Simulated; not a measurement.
# The substitutional impurity Si_Sn in SnO2 (P4_2/mnm) at charge −1, part 2 of 2

Aim: the structure, spin and electronic states of Si_Sn in SnO2 (P4_2/mnm) with charge −1. The model is a cell of 72 host atoms with 1 Sn taken out and 1 Si put in.

Plane-wave PAW DFT, r2SCAN; relaxation and single points of a defect supercell at fixed charge in a uniform background.

So far: Set-up; Relaxation, r2SCAN.

## (3) Single point on the relaxed structure

Level of this step: plane-wave PAW DFT, r2SCAN; single point of a charged defect supercell on the structure relaxed with r2SCAN; PAW set soft_1.

The relaxed structure is kept and the sampling changed to a 2×2×2 shifted mesh. This run also reports how far each state near the gap is spread, and the spin density at the nuclei.

The sampling is now a 2×2×2 shifted mesh.

Input file qm1_M1.point/input.yaml:

```yaml
crystal:
  checkpoint: "../qm1_M1.relax.run"
  host: checkpoint
total_charge: -1
basis:
  ecutwfc: 500
  xc_grid: 2
hamiltonian:
  xc: r2scan
  pseudopotentials: { kind: paw, paw: { folder: soft_1 } }
kpoints:
  mp_grid: { grid: [2, 2, 2], shift: [0.5, 0.5, 0.5] }
magnetization:
  spin_polarized: true
  initial_magnetization: 1
  spin_locking: { lock_magnetization: hard }
scf:
  occupations: { method: fermi_dirac, width: 0.01 }
  max_iter: 100
output:
  forces: true
  eigenvalues: true
  charged_corrections:
    epsilon: [4.6, 4.6, 4.91]
    static_epsilon: [13.48, 13.48, 10.42]
    defect_position: [0.5, 0.5, 0.666667]
  eigenstates: { localisation: true }
  populations: true
  efg: {}
  band_densities: [{ bands: [v1, v1] }, { bands: [c1, c1] }]
  write_density: true
  write_potential: true
  volumetric_format: npy
checkpoint:
  read: "../qm1_M1.relax.run"
  write: "../qm1_M1.point.run"
  compress: false
  write_wavefunctions: false
  write_every: 100000
```

Started as:

```sh
dft run input.yaml --threads 4 --pin off --max-ram 15073MiB --backend cpu --events-out ev --progress --plain --runs-dir out
```

Numbers of over 12 decimals in the logs are rounded to 6 here.

The program printed:

```text
[...]
crystal.checkpoint: the structure is that of <dir>, a `relax` run, at its step 6: its result, under r2scan at a charge of -1 e; 72 atoms read, 0 with a starting moment; crystal.structure_sha256 for this input is
Sn: output.efg is read without spin–orbit coupling, which moves field gradients at and beside such atoms by some per cent and up to a factor of two; PAW files take it under magnetization.noncollinear and magnetization.spin_orbit
[...]
Crystal: 72 atoms, lattice volume = 869.415 Å³
Basis set: ecut = 500 eV, 22119 PW (Γ), exchange–correlation on 144×144×144 points (8 copies of the dense FFT grid, shifted against one another)
Bands: 380, of which v1, the nominal top of the filled ones, is band 308 counted from 1 (307 counted from 0)
Symmetry: 1 space group operations
[...]
k-points: 4 of 8 (time reversal used)
[...]
Stability of the state it starts from, as read at its close in the collinear treatment: not read, because the mixer in use, unlike msr1, does not test its closes by its own steps (another_mixer); its run was given moments
Starting moments: Σ|m| = 1 μB on 72 of 72 sites; this step starts from the density that it was given
[...]
SCF iter   8: F=-166821.246948 eV  HF=-166821.246948 eV  |F-HF|=3.05e-8  |Δ(HF+E_count)|=   1.13e-8  Δρ=1.11e-6 (↑1.03e-6 ↓1.11e-6)  dr2=1.89e-8  dr2_τ=3.07e-10  dr2_m=1.40e-10  M=1.000 μB ∫|m|=1.055 μB  ethr=9.53e-12  ⟨swp⟩=7.5  Hψ=15536  notcnv=0
SCF 1 converged in 8 iterations: F = -166821.246948 eV  dr2 = 1.89e-8
[...]
this state was not tested for a lower state beside it, because the mixer in use, unlike msr1, does not test its closes by its own steps (another_mixer; see scf.mixing.algorithm and scf.lower_state_search)
SCF converged after 8 iterations
Magnetization: 1.0000 μB (308.0000 up, 307.0000 down)
Absolute magnetization: 1.0373 μB (∫|ρ↑−ρ↓|, with the PAW one-centre terms)
[...]
Per-site moments (μB) at R_I (Å): [(0.00835369, 0.849797), (0.0085988, 0.853833), (0.00866602, 0.849827), [... 69 left out ...]
Free energy (F): -166821.246948 eV
[...]
Internal energy: -166821.246948 eV  (E = F + TS)
E sigma→0 (E₀):  -166821.246948 eV
Fermi energy:    11.495025 (↑ 12.200182, ↓ 10.132656) eV
[...]
--- Forces (eV/Å), atoms counted from 1 ---
  atom   1  Sn    -0.00136495    -0.00072241     0.00217763
  atom   2  Sn     0.00011013    -0.00053301     0.00044665
  [... 15 atoms left out ...]
  atom  18  O     -0.00704292    -0.00628569    -0.00841362
  [... 9 atoms left out ...]
  atom  28  O     -0.00037522     0.00675223     0.00999335
  [... 5 atoms left out ...]
  atom  34  O     -0.00747178     0.00010766    -0.01318949
  atom  35  O      0.01136842     0.00369976     0.01670536
  [... 9 atoms left out ...]
  atom  45  O      0.00680670     0.00078945     0.01110102
  [... 5 atoms left out ...]
  atom  51  O      0.00064239    -0.00621137    -0.01040001
  [... 4 atoms left out ...]
  atom  56  Sn     0.00174305     0.00131552     0.00162049
  [... 5 atoms left out ...]
  atom  62  Sn    -0.00218949    -0.00043467    -0.00091304
  [... 5 atoms left out ...]
  atom  68  Si     0.00028304     0.00064374     0.00037250
  [... 2 atoms left out ...]
  atom  71  O      0.00615378     0.00626206     0.00798998
  [... 1 atom left out ...]
  max |Σ_I F_I| component: 1.64e-3 eV/Å
--- PAW observables at the nuclei: V_zz in 10²¹ V/m², potentials from the cell's mean, atoms counted from 1 ---
  [... 34 lines on atoms farther from the defect left out ...]
  atom  18  O  V_zz =   -11.473027   η = 0.3543   by run symmetry: allowed
            electrostatic potential = -626.891445 V   contact ρ = 2155.475778 e/Å³   contact ρ_s (e/Å³): all electrons +0.341220, valence +0.340164
  [... 18 lines on atoms farther from the defect left out ...]
  atom  28  O  V_zz =   -11.094588   η = 0.3361   by run symmetry: allowed
[...]
atom  34  O  V_zz =   -11.094612   η = 0.3355   by run symmetry: allowed
[...]
atom  35  O  V_zz =   -10.790933   η = 0.1329   by run symmetry: allowed
[...]
atom  45  O  V_zz =   -11.094737   η = 0.3359   by run symmetry: allowed
[...]
atom  51  O  V_zz =   -11.093603   η = 0.3360   by run symmetry: allowed
[...]
atom  56  Sn V_zz =   +10.882617   η = 0.1536   by run symmetry: allowed
[...]
atom  62  Sn V_zz =   +10.884768   η = 0.1542   by run symmetry: allowed
[...]
atom  68  Si V_zz =    -0.875505   η = 0.3934   by run symmetry: allowed
[...]
atom  71  O  V_zz =   -11.474026   η = 0.3541   by run symmetry: allowed
[...]
F Makov-Payne    = n/a  (the rows are of the electrons' constant alone; dft place-levels tells what screens the charge)
[...]
--- Band table (eV; the first three rows and the last of 8) ---
[...]
[... further k-points left out ...]
--- Löwdin populations: 72 sites ---
  site symbol       q [e]    m [muB]
     0     Sn     12.1771     0.0264
     1     Sn     12.1880     0.0269
  [... 15 atoms left out ...]
    17      O      6.8144     0.0087
  [... 9 atoms left out ...]
    27      O      6.8163     0.0086
  [... 5 atoms left out ...]
    33      O      6.8163     0.0086
    34      O      6.8658     0.0079
  [... 9 atoms left out ...]
    44      O      6.8163     0.0086
  [... 5 atoms left out ...]
    50      O      6.8163     0.0086
  [... 4 atoms left out ...]
    55     Sn     12.1923     0.0277
  [... 5 atoms left out ...]
    61     Sn     12.1924     0.0277
  [... 5 atoms left out ...]
    67     Si      2.4133     0.0117
  [... 2 atoms left out ...]
    70      O      6.8144     0.0087
  [... 1 atom left out ...]
  spilling = 0.005188 (of n_electrons = 615.000000)
--- Band densities, each state counted as filled ---
  window                                       electrons  max residual (eV)  cut levels
  bands: [v1, v1]                    1.000000 + 1.000000             1.9e-4           0
  bands: [c1, c1]                    1.000000 + 1.000000             1.9e-4           0
```

Run time: 6.1 min. Hardware: 4 threads of Arm Neoverse V2, shared host; peak memory 7.9 GiB.

Reading the cycles: dr2 is the Hartree energy of the density residual (eV), the measure of convergence; HF is the Harris–Foulkes estimate of the energy, which meets the free energy F at convergence.

Under r2SCAN at a 2×2×2 shifted mesh the largest force component on this structure is 0.02 eV/Å.

States next to the filling edge at the first k-point, on the run's own zero (eigenstates.tsv). The participation number counts the atoms that a state is spread over, of 72; bands count from 0.

```
spin  band  energy (eV)  occupation  participation  largest share on  share
down   301        8.204        1.00           28.0               O34   0.07
down   302        8.207        1.00           23.5               O60   0.10
down   303        8.251        1.00           34.4               O54   0.05
down   304        8.277        1.00           31.7               O22   0.07
down   305        8.460        1.00           32.0               O71   0.08
down   306        8.745        1.00           12.5               O18   0.15
down   307       11.520        0.00           69.1              Sn14   0.02
down   308       12.974        0.00           41.6              Sn62   0.06
down   309       13.025        0.00           48.1              Sn20   0.04
down   310       13.279        0.00           63.8               Sn7   0.03
down   311       13.743        0.00           59.5               Sn1   0.03
  up   302        8.188        1.00           23.6               O60   0.10
  up   303        8.233        1.00           34.2               O54   0.05
  up   304        8.259        1.00           31.8               O22   0.07
  up   305        8.441        1.00           32.0               O71   0.08
  up   306        8.727        1.00           12.4               O18   0.15
  up   307       11.471        1.00           69.1              Sn14   0.02
  up   308       12.925        0.00           41.5              Sn62   0.06
  up   309       12.979        0.00           48.1              Sn20   0.04
  up   310       13.233        0.00           63.9               Sn7   0.03
  up   311       13.696        0.00           59.5               Sn1   0.03
  up   312       13.993        0.00           42.1              Sn14   0.07
```

Under r2SCAN at the first k-point of a 2×2×2 shifted mesh, the highest filled state is spin up, spread over 69 of 72 atoms, and the lowest empty one, 0.05 eV above it, is spin down, spread over 69 of 72 atoms.

Valence electrons by atom (Löwdin), nearest atoms first, with the excess over far atoms of the same element, which can also hold differences between inequivalent host sites (the log counts sites from 0):

```
atom  distance from the centre (Å)  electrons  excess
Si68                          0.01      2.413       -
 O28                          1.84      6.816  -0.049
 O34                          1.85      6.816  -0.049
 O45                          1.85      6.816  -0.049
 O51                          1.86      6.816  -0.049
 O71                          1.88      6.814  -0.051
 O18                          1.88      6.814  -0.051
Sn62                          3.13     12.192   0.013
```

The atoms' spheres hold 0.59 of the 1 μB, none over 0.01 μB.

Isotropic hyperfine couplings from the contact spin densities (Fermi contact term with core polarisation, no dipolar part), the largest:

```
atom  isotope  distance from the centre (Å)  contact spin density (e/Å³)  A (MHz)
Sn14    119Sn                          6.72                         6.36  -1578.9
Sn62    119Sn                          3.13                         5.96  -1480.7
Sn56    119Sn                          3.14                         5.96  -1480.0
 Sn2    119Sn                          7.44                         5.81  -1443.7
 Sn8    119Sn                          7.44                         5.81  -1443.6
 Sn1    119Sn                          5.87                         5.76  -1429.6
Sn55    119Sn                          5.87                         5.75  -1429.4
Sn19    119Sn                          5.84                         5.69  -1413.9
Sn37    119Sn                          5.85                         5.69  -1413.6
Sn26    119Sn                          5.72                         5.51  -1369.8
```

Spin density in the ab plane at fractional z = 0.667, through the centre, with atoms of Sn and O and Si within 0.45 Å of it.

Values in units of 1e-2 e/Å³, 13 rows by 16 columns, each cell a mean:
```
 0.1  0.4  0.1  0.0  0.0  0.0  0.2  0.1  0.1  0.3  0.1  0.0  0.0  0.0  0.2  0.2
 0.3  0.2  0.1  0.0  0.1  1.1  0.3  0.1  0.2  0.1  0.1  0.0  0.1  1.0  0.2  0.2
 0.0  0.0  0.0  0.0  0.1  0.8  0.2  0.0  0.0  0.0  0.0  0.0  0.1  0.9  0.3  0.0
 0.0  0.0  0.4  0.1  0.0  0.0  0.0  0.0  0.0  0.0  0.3  0.0  0.0  0.0  0.0  0.0
 0.1  0.1  1.3  0.5  0.0  0.0  0.0  0.1  0.0  0.2  1.7  0.4  0.0  0.1  0.1  0.1
 0.2  0.2  0.1  0.0  0.0  0.0  0.1  0.2  0.2  0.2  0.1  0.0  0.0  0.1  0.2  0.2
-0.2  0.3  0.1  0.0  0.0  0.0  0.2  0.2  0.2  0.2  0.1  0.0  0.0  0.0  0.2  0.0
 0.3  0.2  0.1  0.0  0.0  0.4  0.2  0.2  0.2  0.1  0.0  0.0  0.0  0.2  0.1  0.2
 0.1  0.1  0.1  0.0  0.1  1.6  0.6  0.0  0.0  0.0  0.0  0.0  0.1  1.5  0.5  0.0
 0.0  0.0  0.0  0.0  0.0  0.0  0.0  0.0  0.0  0.0  0.0  0.0  0.0  0.1  0.0  0.0
 0.0  0.1  1.2  0.6  0.0  0.1  0.0  0.0  0.0  0.1  1.1  0.5  0.0  0.0  0.0  0.1
 0.3  0.1  0.4  0.3  0.0  0.1  0.1  0.2  0.2  0.1  0.5  0.3  0.0  0.1  0.2  0.3
-0.1  0.3  0.1  0.0  0.0  0.1  0.3  0.1 -0.1  0.2  0.1  0.0  0.0  0.1  0.3  0.1
```
Columns run along a (9.5 Å), rows up along b (9.5 Å). Atoms in or near the plane, at fractional coordinates: Sn at (0.00, 0.00), O at (0.16, 0.16), O at (0.36, 0.36), Sn at (0.00, 0.50), O at (0.15, 0.65), O at (0.35, 0.85), Sn at (0.50, 0.00), O at (0.66, 0.15), O at (0.85, 0.34), Si at (0.50, 0.50), O at (0.64, 0.64), O at (0.84, 0.84).

Valence density in the ab plane at fractional z = 0.667, through the centre, with atoms of Sn and O and Si within 0.45 Å of it. It is the smooth field of the valence electrons, not physical close to the nuclei.

Ten even steps from '0' (0 e/Å³) to '9' (11 e/Å³), each cell a mean:
```
741000000000476200000000026
210000000000121000000000001
000000002421000000000133100
000000003641000000000256200
000000001320000000000133100
000000000000000000000000000
000110000000000000000000000
001452000000000024200000000
001463000000000136410000000
000111000000000023200000000
420000000000000000000000013
951000000000000000000000027
741000000000000000000000026
210000000110000000000000001
000000001442000000000033100
000000001552000000000156300
000000000110000000000023100
000000000000000000000000000
000111000000000001100000000
000353100000000014410000000
001353100000000025520000000
000111000000000012200000000
420000000000243100000000013
951000000001598300000000027
```
Columns run along a (9.5 Å), rows up along b (9.5 Å). Atoms in or near the plane, at fractional coordinates: Sn at (0.00, 0.00), O at (0.16, 0.16), O at (0.36, 0.36), Sn at (0.00, 0.50), O at (0.15, 0.65), O at (0.35, 0.85), Sn at (0.50, 0.00), O at (0.66, 0.15), O at (0.85, 0.34), Si at (0.50, 0.50), O at (0.64, 0.64), O at (0.84, 0.84).

Electrostatic potential energy in the ab plane at fractional z = 0.667, through the centre, with atoms of Sn and O and Si within 0.45 Å of it. With pseudopotentials it is smooth inside the atoms' cores, unlike the true potential.

Ten even steps from '_' (-28 eV) to '@' (16 eV), each cell a mean:
```
@@==::##%%@@@@@@@@@@##--==@@##::==%%@@@@@@@@@@%%++::##
::::++%%@@@@@@@@%%####++::::::--##%%@@@@@@@@%%####==::
**##%%@@@@@@@@%%::__..**##****##%%@@@@@@@@**....==##**
%%@@@@@@@@@@@@##______++@@%%%%@@@@@@@@@@%%--____::%%@@
@@@@@@@@@@@@%%%%--..--%%@@@@@@@@@@@@@@%%%%++__..++@@@@
@@@@@@@@@@%%%%%%%%%%@@@@@@@@@@@@@@@@%%%%%%%%##%%@@@@@@
@@@@@@**==**%%%%%%@@@@@@@@@@@@@@%%##%%%%%%%%@@@@@@@@@@
@@@@**____..##%%@@@@@@@@@@@@@@%%--__..##%%%%@@@@@@@@@@
%%%%++____..##@@@@@@@@@@@@%%%%**______**@@@@@@@@@@%%%%
--++**==--**@@@@@@@@@@%%##++****--..--%%@@@@@@@@%%**==
++::--##@@@@@@@@@@@@%%**..____--##%%@@@@@@@@@@%%**::--
@@**::**%%@@@@@@@@@@%%==__++--..**%%@@@@@@@@@@%%==--@@
@@==::##%%@@@@@@@@@@%%++__::....**%%@@@@@@@@@@%%++::##
::::++%%@@@@@@@@@@++++**==::::++%%@@@@@@@@@@%%####==::
**##%%%%@@@@@@@@==____--######%%@@@@@@@@@@##..__--##**
%%@@@@@@@@@@@@%%--____--%%@@@@@@@@@@@@@@%%==____..##@@
@@@@@@@@@@%%%%%%##--==##@@@@@@@@@@@@@@%%%%**....==@@@@
@@@@@@@@@@%%%%%%%%@@@@@@@@@@@@@@@@@@%%%%%%%%%%%%@@@@@@
@@@@@@**--++%%%%%%@@@@@@@@@@@@@@%%**++##%%%%@@@@@@@@@@
@@@@##..____**%%@@@@@@@@@@@@@@@@==____==%%@@@@@@@@@@@@
%%%%**..__..**@@@@@@@@%%%%%%%%%%::____--%%@@@@@@@@%%%%
--++##++==**@@@@@@@@%%##++--==****::--##@@@@@@@@%%**==
++::--##@@@@@@@@@@@@##==::++==::**%%@@@@@@@@@@%%**::--
@@**::**%%@@@@@@@@%%##::**@@@@--==%%@@@@@@@@@@%%==--@@
```
Columns run along a (9.5 Å; values clipped at the 3rd and 97th percentile), rows up along b (9.5 Å). Atoms in or near the plane, at fractional coordinates: Sn at (0.00, 0.00), O at (0.16, 0.16), O at (0.36, 0.36), Sn at (0.00, 0.50), O at (0.15, 0.65), O at (0.35, 0.85), Sn at (0.50, 0.00), O at (0.66, 0.15), O at (0.85, 0.34), Si at (0.50, 0.50), O at (0.64, 0.64), O at (0.84, 0.84).

From the caveats of place-levels on the r2SCAN run of this state at a 2×2×2 shifted mesh, each cut to its opening words:

- charge −1 (1 μB): it parts from the run at its places by a charge that spreads by about 4.5 Å along one vector (1.6 Å or more is wide), by its potential at epsilon [4.6, 4.6, [...]
- charge −1 (1 μB): a band-filling correction moves a carrier to the host's band edge, which changes its energy by -1.057 eV
- charge −1 (1 μB): its alignment with the host at atomic sites is doubtful: the mean over the far sites moves by -0.0762 eV from their farther parts to their nearer, more than [...]
- charge −1 (1 μB): its displacements don't fall off away from the defect: farther atoms stand 0.015 Å off the host's places
- charge −1 (1 μB): flagged: stability check not made

## (4) Summary of results

```yaml
charge: −1
total_moment: 1.00 μB, locked in the input
energy_gained_in_the_first_finished_relaxation_of_this_state_as_set_up: 3.41 eV, from the randomly displaced start
largest_displacement_from_the_ideal_sites: 0.22 Å
neighbours_of_si68: O 1.85, O 1.85, O 1.85, O 1.85, O 1.88, O 1.88 Å
move_of_si68_off_its_site: 0.00 Å
highest_filled_state_at_the_first_k_point: spin up, spread over 69 of 72 atoms
lowest_empty_state_at_the_first_k_point: 0.05 eV above it, spin down, spread over 69 of 72 atoms
```

What this shows: At charge −1 the cell relaxes by 3.41 eV from its start (a figure that depends in part on that start) in its first finished relaxation; after the last one (r2SCAN) atoms stand up to 0.22 Å from the ideal sites; at the first k-point the highest filled state is spread over 69 of 72 atoms and the lowest empty one lies 0.05 eV above it. place-levels (r2SCAN) holds charge −1 at 1 μB, and puts (0/−1) at 1.81 eV (with band filling) above the valence top, with a gap of 1.80 eV. The energy fell by 3.408 eV from the randomly displaced start; against the sites as typed, O28 ends farthest off, by 0.22 Å, once the mean shift is taken out. Against a neutral run at the same places, place-levels reads the difference in charge as wide (4.45 Å where it is widest against the cell, wide from 1.65 Å); the carrier so read can be that of either run. Under r2SCAN at a 2×2×2 shifted mesh, the place-levels run that reads this state adds a band-filling term of -1.06 eV, which it does where it finds carriers beyond a band edge of the host. Under r2SCAN the spin or a carrier reads as spread out; as far as it is, those hyperfine couplings shrink as the cell grows and aren't those of a centre alone. What this leaves open: r2SCAN makes the gap too small and tends to spread out bound carriers; spin–orbit coupling, which can matter with heavy atoms, is left out.

[Logs are printed without paths, hosts, clocks, repeated set-up lines and the standing remarks that a program may print on its own settings, such as how far it seeks lower states.]

[Hosts, paths, dates, database ids (printed as entryN), source tags and the programs' standing remarks are cut or masked in the printed files.]

[A defect's name tells the site on which it was built; relaxed atoms can leave that site.]

[For some hosts the program warned that the k-mesh of the response run may be too coarse for force constants and the static dielectric constant; such warnings are not shown here.]
